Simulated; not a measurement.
# P_Si in SiO2 (P3_121), charge −1

One charge state (−1) of a substitutional impurity in SiO2 (P3_121), run in a cell of 72 host atoms with 1 Si taken out and 1 P put in.

Calculated with an electronic-structure code; plane-wave PAW DFT, r2SCAN, HSE06 and PBE0 form with 0.4 exact exchange; relaxation and single points of a defect supercell at fixed charge in a uniform background.

### 1. Set-up

The cell holds 72 atoms: 23 Si, 48 O and 1 P. Its edges and angles: a = 9.842 Å, b = 9.842 Å, c = 10.833 Å, α = 90.0°, β = 90.0°, γ = 120.0°. It derives from SiO2 (space group P3_121). Nearest the centre at fractional (0.266, 0.266, 0.500): P10 at 0.00 Å, O9 at 1.61 Å, O14 at 1.61 Å, O16 at 1.62 Å, O4 at 1.62 Å, Si30 at 3.06 Å, Si38 at 3.06 Å, Si12 at 3.06 Å. The cell carries charge −1.

Structure file:

```xyz
72
Lattice="9.8422 0.0000 0.0000 -4.9211 8.5236 0.0000 0.0000 0.0000 10.8331" Properties=species:S:1:pos:R:3 pbc="T T T"
Si    1.3066    2.2631    0.0000
Si   -1.1539    1.9987    3.6110
Si    2.3079    0.0000    1.8055
O     0.3072    1.7610    4.2497
O     0.7818    3.6474    0.6387
O    -1.0891    3.1152    2.4442
O     1.3715    1.1466    1.1668
O     3.2424    0.6144    2.9723
O     2.7678    2.5008    4.7778
P     1.3066    2.2631    5.4165
Si   -1.1539    1.9987    9.0276
Si    2.3079    0.0000    7.2220
O     0.3072    1.7610    9.6663
O     0.7818    3.6474    6.0552
O    -1.0891    3.1152    7.8608
O     1.3715    1.1466    6.5833
O     3.2424    0.6144    8.3889
O     2.7678    2.5008   10.1944
Si   -1.1539    6.5249    0.0000
Si   -3.6145    6.2605    3.6110
Si   -0.1527    4.2618    1.8055
O    -2.1533    6.0228    4.2497
O    -1.6787    7.9092    0.6387
O    -3.5496    7.3770    2.4442
O    -1.0891    5.4084    1.1668
O     0.7818    4.8762    2.9723
O     0.3072    6.7626    4.7778
Si   -1.1539    6.5249    5.4165
Si   -3.6145    6.2605    9.0276
Si   -0.1527    4.2618    7.2220
O    -2.1533    6.0228    9.6663
O    -1.6787    7.9092    6.0552
O    -3.5496    7.3770    7.8608
O    -1.0891    5.4084    6.5833
O     0.7818    4.8762    8.3889
O     0.3072    6.7626   10.1944
Si    6.2277    2.2631    0.0000
Si    3.7672    1.9987    3.6110
Si    7.2290    0.0000    1.8055
O     5.2283    1.7610    4.2497
O     5.7029    3.6474    0.6387
O     3.8320    3.1152    2.4442
O     6.2926    1.1466    1.1668
O     8.1635    0.6144    2.9723
O     7.6889    2.5008    4.7778
Si    6.2277    2.2631    5.4165
Si    3.7672    1.9987    9.0276
Si    7.2290    0.0000    7.2220
O     5.2283    1.7610    9.6663
O     5.7029    3.6474    6.0552
O     3.8320    3.1152    7.8608
O     6.2926    1.1466    6.5833
O     8.1635    0.6144    8.3889
O     7.6889    2.5008   10.1944
Si    3.7672    6.5249    0.0000
Si    1.3066    6.2605    3.6110
Si    4.7684    4.2618    1.8055
O     2.7678    6.0228    4.2497
O     3.2424    7.9092    0.6387
O     1.3715    7.3770    2.4442
O     3.8320    5.4084    1.1668
O     5.7029    4.8762    2.9723
O     5.2283    6.7626    4.7778
Si    3.7672    6.5249    5.4165
Si    1.3066    6.2605    9.0276
Si    4.7684    4.2618    7.2220
O     2.7678    6.0228    9.6663
O     3.2424    7.9092    6.0552
O     1.3715    7.3770    7.8608
O     3.8320    5.4084    6.5833
O     5.7029    4.8762    8.3889
O     5.2283    6.7626   10.1944
```

The host's dielectric constants go in as inputs: (2.49, 2.49, 2.52) for the electrons alone, (4.64, 4.64, 4.86) with the ions, computed on the host (DFPT, PBEsol, on the r2SCAN cell), and a cell off the functional's own equilibrium shifts the ionic part.

The cell's shortest repeat is 9.8 Å.

### 2. Geometry, r2SCAN

Each atom starts 0.05 Å or so off its site in a random direction: a symmetric start keeps its symmetry, and would miss off-centre moves and Jahn–Teller distortions. Forces are taken at one point at (¼, ¼, ¼). The cell holds 1 electron more than the neutral one, with a uniform background that keeps it neutral on the whole.

Input file qm1.relax/input.yaml:

```yaml
crystal:
  lattice:
    - [4.92110207, 0.0, 0.0]
    - [-2.46055103, 4.2617994, 0.0]
    - [0.0, 0.0, 5.41653476]
  atoms:
    - { symbol: Si, position: [0.531029, 0.531029, 0.0] }
    - { symbol: Si, position: [0.0, 0.468971, 0.666667] }
    - { symbol: Si, position: [0.468971, 0.0, 0.333333] }
    - { symbol: O, position: [0.269038, 0.413213, 0.784584] }
    - { symbol: O, position: [0.586787, 0.855825, 0.117918] }
    - { symbol: O, position: [0.144175, 0.730962, 0.451251] }
    - { symbol: O, position: [0.413213, 0.269038, 0.215416] }
    - { symbol: O, position: [0.730962, 0.144175, 0.548749] }
    - { symbol: O, position: [0.855825, 0.586787, 0.882082] }
  supercell: [2, 2, 2]
  defects: [{ substitution: { at: 9, symbol: P } }]
total_charge: -1
basis:
  ecutwfc: 500
  xc_grid: 2
hamiltonian:
  xc: r2scan
  pseudopotentials: { kind: paw, paw: { folder: soft_1 } }
kpoints:
  mp_grid: { grid: [1, 1, 1], shift: [0.25, 0.25, 0.25] }
scf:
  occupations: { method: fixed }
  max_iter: 100
output:
  forces: true
  charged_corrections:
    epsilon: [2.49, 2.49, 2.52]
    static_epsilon: [4.64, 4.64, 4.86]
    defect_position: [0.265514, 0.265514, 0.5]
relax:
  f_tol: 0.02
  max_steps: 60
  random_displacement: { amplitude: 0.05, seed: 8796 }
checkpoint:
  write: "../qm1.relax.run"
  compress: false
  write_wavefunctions: true
  write_every: 100000
```

On the command line:

```bash
$ dft run input.yaml --threads 8 --pin off --max-ram 18841MiB --backend cpu --events-out ev --progress --plain --runs-dir out
```

Numbers of over 12 decimals in the logs are rounded to 6 here.

Log:

```text
[... repeated set-up lines and file paths are left out, and long positions are rounded to six places ...]
Engine: dft, aarch64-unknown-linux-gnu
Pseudopotentials: kind: paw
Pseudopotential: Si, paw, valence charge 4, recommended cutoff 500 eV (meta_gga), soft_1/Si.paw
Pseudopotential: O, paw, valence charge 6, recommended cutoff 500 eV (meta_gga), soft_1/O.paw
Pseudopotential: P, paw, valence charge 5, recommended cutoff 500 eV (meta_gga), soft_1/P.paw
Functional definition: r2SCAN
  parameter k0 = 0.174
  parameter k1 = 0.065
  parameter a1 = 4.9479
  exchange = r2scan_x(k0 = k0, k1 = k1, a1 = a1)
  correlation = r2scan_c
Crystal: 72 atoms, lattice volume = 908.797 Å³
Basis set: ecut = 500 eV, 23025 PW (Γ), exchange–correlation on 144×144×160 points (8 copies of the dense FFT grid, shifted against one another)
Bands: 265, of which v1, the nominal top of the filled ones, is band 193 counted from 1 (192 counted from 0)
Symmetry: 1 space group operations
k-points: 1
Non-local potential: Si, projectors of the file, l = 0: 2, l = 1: 2, l = 2: 1
Non-local potential: O, projectors of the file, l = 0: 2, l = 1: 2, l = 2: 1
Non-local potential: P, projectors of the file, l = 0: 2, l = 1: 2, l = 2: 1
PAW form: soft (Blöchl's): semilocal exchange-correlation on the pseudo side does not see the compensation charge
PAW frozen core: Si, regenerated for the run's functional (the file was generated under x = pbe(κ = 0.804, μ = 0.219515), c = pbe(β = 0.066725))
PAW frozen core: O, regenerated for the run's functional (the file was generated under x = pbe(κ = 0.804, μ = 0.219515), c = pbe(β = 0.066725))
PAW frozen core: P, regenerated for the run's functional (the file was generated under x = pbe(κ = 0.804, μ = 0.219515), c = pbe(β = 0.066725))
PAW one-centre angular grid: Si, 302 points (default); XC on 160 Gauss nodes
PAW one-centre angular grid: O, 302 points (default); XC on 160 Gauss nodes
PAW one-centre angular grid: P, 302 points (default); XC on 160 Gauss nodes
Initial density: superposition of atomic densities (chi_scale 0.1, normalization cell, long waves kept (reshape's long-wave potential 0.07 eV rms))
Initial wavefunctions: pseudopotential atomic-orbital guess
Functional: x = r2scan, c = r2scan; τ floored in thin density (d = 2e-4 eV/Å³)
SCF iter   1: F=—  HF=-42849.486017 eV  |F-HF|=—  |Δ(HF+E_count)|=         —  Δρ=1.25e-1  dr2=1.32e2  dr2_τ=1.59e1  ethr=3.10e-3  ⟨swp⟩=5.0  Hψ=869  notcnv=0  defer=68
preconditioner: auto → Resta (q_TF=auto, 2.365 Å⁻¹)  ε∞=2.9  [insulator: Δε(μ)=0.547 eV  Ē_g=15.124 eV  n_scr=212 (ndim 8)  ℏωp=21.0 eV  f_vac=0.004  ε∞_Penn≈2.9]
SCF iter   2: F=—  HF=-42820.490232 eV  |F-HF|=—  |Δ(HF+E_count)|=    2.90e1  Δρ=4.34e-2  dr2=9.28e0  dr2_τ=2.64e0  ethr=3.10e-3  ⟨swp⟩=4.0  Hψ=620  notcnv=0  defer=70
SCF iter   3: F=—  HF=-42823.075552 eV  |F-HF|=—  |Δ(HF+E_count)|=    2.59e0  Δρ=2.22e-2  dr2=2.76e0  dr2_τ=2.01e-1  ethr=2.40e-3  ⟨swp⟩=3.0  Hψ=280  notcnv=0  defer=70
SCF iter   4: F=—  HF=-42823.910273 eV  |F-HF|=—  |Δ(HF+E_count)|=   8.35e-1  Δρ=1.39e-2  dr2=3.12e0  dr2_τ=1.75e-1  ethr=7.16e-4  ⟨swp⟩=5.0  Hψ=407  notcnv=0  defer=69
SCF iter   5: F=—  HF=-42823.495224 eV  |F-HF|=—  |Δ(HF+E_count)|=   4.15e-1  Δρ=1.76e-3  dr2=2.94e-2  dr2_τ=2.54e-3  ethr=7.16e-4  ⟨swp⟩=4.0  Hψ=428  notcnv=0  defer=70
SCF iter   6: F=—  HF=-42823.502421 eV  |F-HF|=—  |Δ(HF+E_count)|=   7.20e-3  Δρ=8.53e-4  dr2=5.03e-3  dr2_τ=7.00e-4  ethr=7.62e-6  ⟨swp⟩=4.0  Hψ=398  notcnv=0  defer=70
SCF iter   7: F=—  HF=-42823.505261 eV  |F-HF|=—  |Δ(HF+E_count)|=   2.84e-3  Δρ=3.18e-4  dr2=1.13e-3  dr2_τ=1.02e-4  ethr=1.30e-6  ⟨swp⟩=2.0  Hψ=460  notcnv=0  defer=70
SCF iter   8: F=—  HF=-42823.505198 eV  |F-HF|=—  |Δ(HF+E_count)|=   6.28e-5  Δρ=1.04e-4  dr2=1.37e-4  dr2_τ=8.25e-6  ethr=2.92e-7  ⟨swp⟩=3.0  Hψ=391  notcnv=0  defer=70
SCF iter   9: F=—  HF=-42823.505213 eV  |F-HF|=—  |Δ(HF+E_count)|=   1.55e-5  Δρ=4.84e-5  dr2=1.69e-5  dr2_τ=1.82e-6  ethr=3.56e-8  ⟨swp⟩=3.0  Hψ=391  notcnv=0  defer=70
SCF iter  10: F=-42823.505212 eV  HF=-42823.505212 eV  |F-HF|=1.36e-7  |Δ(HF+E_count)|=   1.59e-6  Δρ=1.14e-5  dr2=9.62e-7  dr2_τ=1.26e-7  ethr=2.59e-9  ⟨swp⟩=6.0  Hψ=888  notcnv=0
SCF 1 converged in 10 iterations: F = -42823.505212 eV  dr2 = 9.62e-7
  greatest PAW one-centre occupation: 0.882 electrons in one spin orbital (limit 2), on the O atom at site 8 (counted from 0), in its partial waves of l = 0
relax step   1: F+E_penalty+E_count = -42823.50521192 eV  Δ(F+E_penalty+E_count) = +0.000e0 eV  max|allowed force component| = 4.564e0 eV/Å  Δτ_max = 0.0000 Å  (10 SCF iters, dr2 threshold 1.00e-5 eV, accepted)
[... the SCF cycles and remarks between the steps are left out from here to the last step ...]
relax step   2: F+E_penalty+E_count = -42825.29958977 eV  Δ(F+E_penalty+E_count) = -1.794e0 eV  max|allowed force component| = 2.798e0 eV/Å  Δτ_max = 0.0364 Å  (6 SCF iters, dr2 threshold 1.00e-4 eV, accepted)
relax step   3: F+E_penalty+E_count = -42827.47648339 eV  Δ(F+E_penalty+E_count) = -2.177e0 eV  max|allowed force component| = 2.995e0 eV/Å  Δτ_max = 0.2000 Å  (8 SCF iters, dr2 threshold 1.00e-4 eV, accepted)
relax step   4: F+E_penalty+E_count = -42828.39939101 eV  Δ(F+E_penalty+E_count) = -9.229e-1 eV  max|allowed force component| = 1.328e0 eV/Å  Δτ_max = 0.1970 Å  (6 SCF iters, dr2 threshold 1.00e-4 eV, accepted)
relax step   5: F+E_penalty+E_count = -42828.53153320 eV  Δ(F+E_penalty+E_count) = -1.321e-1 eV  max|allowed force component| = 2.683e0 eV/Å  Δτ_max = 0.1101 Å  (6 SCF iters, dr2 threshold 1.00e-4 eV, accepted)
relax step   6: F+E_penalty+E_count = -42829.08300626 eV  Δ(F+E_penalty+E_count) = -5.515e-1 eV  max|allowed force component| = 9.055e-1 eV/Å  Δτ_max = 0.2000 Å  (7 SCF iters, dr2 threshold 1.00e-4 eV, accepted)
relax step   7: F+E_penalty+E_count = -42829.23550962 eV  Δ(F+E_penalty+E_count) = -1.525e-1 eV  max|allowed force component| = 1.306e0 eV/Å  Δτ_max = 0.0888 Å  (6 SCF iters, dr2 threshold 9.34e-5 eV, accepted)
relax step   8: F+E_penalty+E_count = -42829.35102406 eV  Δ(F+E_penalty+E_count) = -1.155e-1 eV  max|allowed force component| = 1.208e0 eV/Å  Δτ_max = 0.1234 Å  (6 SCF iters, dr2 threshold 1.00e-4 eV, accepted)
relax step   9: F+E_penalty+E_count = -42829.71945481 eV  Δ(F+E_penalty+E_count) = -3.684e-1 eV  max|allowed force component| = 9.452e-1 eV/Å  Δτ_max = 0.2000 Å  (7 SCF iters, dr2 threshold 1.00e-4 eV, accepted)
relax step  10: F+E_penalty+E_count = -42829.87763014 eV  Δ(F+E_penalty+E_count) = -1.582e-1 eV  max|allowed force component| = 9.392e-1 eV/Å  Δτ_max = 0.1950 Å  (7 SCF iters, dr2 threshold 1.00e-4 eV, accepted)
[...]
relax step  26: F+E_penalty+E_count = -42830.57910568 eV  Δ(F+E_penalty+E_count) = -1.310e-3 eV  max|allowed force component| = 7.376e-2 eV/Å  Δτ_max = 0.0119 Å  (7 SCF iters, accepted)
relax step  27: F+E_penalty+E_count = -42830.57941432 eV  Δ(F+E_penalty+E_count) = -3.086e-4 eV  max|allowed force component| = 5.949e-2 eV/Å  Δτ_max = 0.0117 Å  (5 SCF iters, dr2 threshold 5.44e-6 eV, accepted)
relax step  28: F+E_penalty+E_count = -42830.58018805 eV  Δ(F+E_penalty+E_count) = -7.737e-4 eV  max|allowed force component| = 6.637e-2 eV/Å  Δτ_max = 0.0109 Å  (6 SCF iters, dr2 threshold 2.30e-6 eV, accepted)
relax step  29: F+E_penalty+E_count = -42830.58051289 eV  Δ(F+E_penalty+E_count) = -3.248e-4 eV  max|allowed force component| = 2.775e-2 eV/Å  Δτ_max = 0.0188 Å  (7 SCF iters, dr2 threshold 2.87e-6 eV, accepted)
relax step  30: F+E_penalty+E_count = -42830.58051101 eV  Δ(F+E_penalty+E_count) = +1.881e-6 eV  max|allowed force component| = 2.967e-2 eV/Å  Δτ_max = 0.0139 Å  (8 SCF iters, rejected (line search))
relax step  31: F+E_penalty+E_count = -42830.58051298 eV  Δ(F+E_penalty+E_count) = -8.546e-8 eV  max|allowed force component| = 2.770e-2 eV/Å  Δτ_max = 0.0000 Å  (8 SCF iters, accepted)
relax step  32: F+E_penalty+E_count = -42830.58050423 eV  Δ(F+E_penalty+E_count) = +8.750e-6 eV  max|allowed force component| = 2.935e-2 eV/Å  Δτ_max = 0.0143 Å  (8 SCF iters, rejected (line search))
SCF iter   1: F=—  HF=-42830.578856 eV  |F-HF|=—  |Δ(HF+E_count)|=         —  Δρ=5.29e-4  dr2=1.74e-3  dr2_τ=2.40e-2  ethr=4.57e-6  ⟨swp⟩=6.0  Hψ=529  notcnv=0  defer=70
SCF iter   2: F=—  HF=-42830.580140 eV  |F-HF|=—  |Δ(HF+E_count)|=   1.28e-3  Δρ=3.23e-4  dr2=6.80e-4  dr2_τ=3.01e-5  ethr=4.51e-7  ⟨swp⟩=2.0  Hψ=457  notcnv=0  defer=70
SCF iter   3: F=—  HF=-42830.580037 eV  |F-HF|=—  |Δ(HF+E_count)|=   1.03e-4  Δρ=1.56e-4  dr2=1.48e-4  dr2_τ=2.39e-5  ethr=1.76e-7  ⟨swp⟩=2.0  Hψ=381  notcnv=0  defer=70
SCF iter   4: F=—  HF=-42830.580024 eV  |F-HF|=—  |Δ(HF+E_count)|=   1.25e-5  Δρ=5.56e-5  dr2=1.40e-5  dr2_τ=1.74e-6  ethr=3.83e-8  ⟨swp⟩=3.0  Hψ=349  notcnv=0  defer=66
SCF iter   5: F=—  HF=-42830.580768 eV  |F-HF|=—  |Δ(HF+E_count)|=   7.44e-4  Δρ=1.62e-5  dr2=2.17e-6  dr2_τ=2.49e-7  ethr=3.62e-9  ⟨swp⟩=3.0  Hψ=384  notcnv=0  defer=66
SCF iter   6: F=—  HF=-42830.580768 eV  |F-HF|=—  |Δ(HF+E_count)|=   2.77e-8  Δρ=7.38e-6  dr2=3.77e-7  dr2_τ=3.81e-8  ethr=5.61e-10  ⟨swp⟩=3.0  Hψ=347  notcnv=0  defer=66
SCF iter   7: F=-42830.580768 eV  HF=-42830.580768 eV  |F-HF|=1.75e-8  |Δ(HF+E_count)|=   7.72e-8  Δρ=2.92e-6  dr2=5.46e-8  dr2_τ=4.16e-9  ethr=2.59e-11  ⟨swp⟩=5.0  Hψ=920  notcnv=0
SCF 33 converged in 7 iterations: F = -42830.580768 eV  dr2 = 5.46e-8
relax step  33: F+E_penalty+E_count = -42830.58076797 eV  Δ(F+E_penalty+E_count) = -2.550e-4 eV  max|allowed force component| = 5.918e-3 eV/Å  Δτ_max = 0.0071 Å  (7 SCF iters, accepted)
NSCF: frozen V_eff on 1 k-points
the band table was solved once a step of the walk had ended and its energy, with any forces and stress, was formed, with the checks that follow a solve (1400 applications of the Hamiltonian). They found nothing against the state; [...]
iter 1 solved again at ethr=1.42e-11 eV; its pass at ethr=3.10e-3 eV (dr2=5.47e-8 eV) is discarded
SCF iter   1: F=—  HF=-42830.580768 eV  |F-HF|=—  |Δ(HF+E_count)|=         —  Δρ=2.92e-6  dr2=5.46e-8  dr2_τ=4.16e-9  ethr=1.42e-11  ⟨swp⟩=1.0  Hψ=736  notcnv=0
SCF iter   2: F=-42830.580768 eV  HF=-42830.580768 eV  |F-HF|=2.64e-9  |Δ(HF+E_count)|=   4.12e-9  Δρ=1.37e-6  dr2=1.31e-8  dr2_τ=4.52e-10  ethr=1.42e-11  ⟨swp⟩=4.0  Hψ=654  notcnv=0
SCF 34 converged in 2 iterations: F = -42830.580768 eV  dr2 = 1.31e-8
NSCF: frozen V_eff on 1 k-points
the band table was solved once a step of the walk had ended and its energy, with any forces and stress, was formed, with the checks that follow a solve (934 applications of the Hamiltonian). They found nothing against the state; [...]
SCF converged after 2 iterations
Free energy (F): -42830.580768 eV
Harris-Foulkes:  -42830.580768 eV  (|F-HF|=2.64e-9)
Internal energy: -42830.580768 eV  (E = F + TS)
E sigma→0 (E₀):  -42830.580768 eV
Fermi energy:    5.612514 eV
--- Per-component energies (eV) ---
  E_band       = -1921.182421
  E_kinetic    = 9438.501906
  E_local      = -23511.867754  (includes V_loc(G=0)·N_el)
  E_nonlocal   = 3003.222580
  E_hartree    = 8641.765797
  E_xc         = -4745.044055
  E_vxc        = -6249.232324  (∫ρ·V_xc dr)
  E_paw        = -20451.749717  (= ΣΔE_a)
  E_vpaw       = -2275.945295  (= ΣTr[D̂ρ^β])
  E_aug_tail   = 0.013554  (compensation charges beyond the density's cutoff)
  E_vtau       = 390.593318  (kinetic-family band-sum trace: ∫τ·v_τ [+ j·A + Jᵃ·Aᵃ] dr)
  E_ewald      = -15202.041101
  E_core_change = -3.381978  (= ΣΔE_core)
  E_smearing   = -0.000000  (= −TS)
  E_closure    = 0.000000  (closes the sum)
  E_deformation_potential = -11.841521  (in the stress; not in F)
  Σ components = -42830.580768   (vs F -42830.580768, Δ=0.00e0)
--- Forces (eV/Å), atoms counted from 1 ---
  atom   1  Si    -0.00098849    -0.00074665     0.00129929
  atom   2  Si    -0.00260804     0.00257154    -0.00183860
  [... 1 atom left out ...]
  atom   4  O      0.00044302    -0.00151431     0.00319827
  [... 4 atoms left out ...]
  atom   9  O      0.00587551     0.00127223     0.00038645
  atom  10  P      0.00094552     0.00197585    -0.00051971
  [... 1 atom left out ...]
  atom  12  Si     0.00067958     0.00289618    -0.00041640
  [... 1 atom left out ...]
  atom  14  O     -0.00130328    -0.00463773    -0.00142584
  [... 1 atom left out ...]
  atom  16  O     -0.00287911    -0.00082328     0.00185039
  [... 13 atoms left out ...]
  atom  30  Si     0.00159164    -0.00091160    -0.00039366
  [... 1 atom left out ...]
  atom  32  O      0.00041607    -0.00020912     0.00021015
  [... 5 atoms left out ...]
  atom  38  Si     0.00044940     0.00043801     0.00169517
  [... 34 atoms left out ...]
  max |Σ_I F_I| component: 1.86e-3 eV/Å
--- Charged-cell corrections in eV (Makov–Payne, q = -1.000 e, ε = [4.640, 4.640, 4.860]) ---
  F (periodic)     = -42830.580768  (uncorrected; the corrections below are reported, never added to it)
  E_corr1          = +0.447975  (monopole, q²α_M/2ε̄L, of the cell on which ε is isotropic)
  F Makov-Payne    = -42830.132793  (F + E_corr1; no measured alignment; for a localised charge, not one spread in a band: unchecked)
  no potential alignment in this run, which stands beside a crystal: run the host's input off dft write-host-input, and read the two finished runs by dft place-levels (neither reads a slab, a wire or a sheet, whose cell leaves a vacuum)
--- Band table (eV) ---
  k-point 0: bands = ["-18.2659", "-18.1016", "-18.0673", "-18.0307", [... 257 left out ...] "14.9110", "14.9436", "15.0159", "15.0899"]
--- Relaxed structure (33 steps of the walk, 30 accepted, 0 SCFs on fresh bases) ---
  F+E_penalty+E_count = -42830.58076797 eV   max|allowed force component| = 5.918e-3 eV/Å
  atoms:
    - { symbol: Si, position: [0.263725, 0.264290, -0.002121] }
    - { symbol: Si, position: [0.000877, 0.216365, 0.325070] }
    [... 1 atom left out ...]
    - { symbol: O, position: [0.127903, 0.168050, 0.360014] }
    [... 4 atoms left out ...]
    - { symbol: O, position: [0.416615, 0.310261, 0.447846] }
    - { symbol: P, position: [0.250907, 0.289836, 0.503262] }
    [... 1 atom left out ...]
    - { symbol: Si, position: [0.230750, 0.005945, 0.654121] }
    [... 1 atom left out ...]
    - { symbol: O, position: [0.346876, 0.409365, 0.634213] }
    [... 1 atom left out ...]
    - { symbol: O, position: [0.193532, 0.124412, 0.579524] }
    [... 13 atoms left out ...]
    - { symbol: Si, position: [0.249330, 0.491170, 0.681221] }
    [... 1 atom left out ...]
    - { symbol: O, position: [0.279607, 0.904877, 0.565777] }
    [... 5 atoms left out ...]
    - { symbol: Si, position: [0.490066, 0.247816, 0.343989] }
    [... 34 atoms left out ...]
```

Run time: 5.2 min. Hardware: 8 threads of Arm Neoverse V1, shared host; peak memory 2.2 GiB.

Step by step (22 of 33):

```tsv
step	energy less that of the first step (eV)	largest force component (eV/Å)
1	0.0000	4.5638
3	-3.9713	2.9954
4	-4.8942	1.3277
6	-5.5778	0.9055
7	-5.7303	1.3062
9	-6.2142	0.9452
10	-6.3724	0.9392
12	-6.6476	0.8111
13	-6.7556	0.8327
15	-6.8454	0.5638
16	-6.9699	0.3648
18	-7.0315	0.4360
19	-7.0591	0.1885
21	-7.0666	0.0375
22	-7.0704	0.0470
24	-7.0726	0.0735
25	-7.0718	0.1817
27	-7.0742	0.0595
28	-7.0750	0.0664
30	-7.0753	0.0297
31	-7.0753	0.0277
33	-7.0756	0.0059
```

Relaxation steps 25, 30, 32 were tried and not accepted.

The atoms that moved most (Å, from the sites as typed, ahead of the random displacement):

```tsv
atom	dx	dy	dz	length
O14	0.616	-0.158	0.814	1.033
O4	0.123	-0.328	-0.351	0.496
O35	-0.284	0.142	0.303	0.438
O34	0.322	-0.197	-0.180	0.418
P10	-0.265	0.208	0.034	0.338
O16	-0.080	-0.086	-0.306	0.328
O31	0.068	0.271	0.020	0.281
O17	-0.054	0.156	-0.213	0.270
```

The largest force component ends at 0.0059 eV/Å, within the tolerance of 0.02 eV/Å. The energy fell by 7.08 eV, counted from the randomly displaced start.

Neighbours of P10 at the end:

```tsv
atom	distance (Å)
O16	1.653
O9	1.653
O14	1.783
O4	1.965
Si30	2.770
Si2	2.920
Si38	3.108
Si12	3.156
```

(Part 1 of 3 ends here.)

[Logs are printed without paths, hosts, clocks, repeated set-up lines and the standing remarks that a program may print on its own settings, such as how far it seeks lower states.]

[Hosts, paths, dates, database ids (printed as entryN), source tags and the programs' standing remarks are cut or masked in the printed files.]

[A defect's name tells the site on which it was built; relaxed atoms can leave that site.]

[For some hosts the program warned that the k-mesh of the response run may be too coarse for force constants and the static dielectric constant; such warnings are not shown here.]
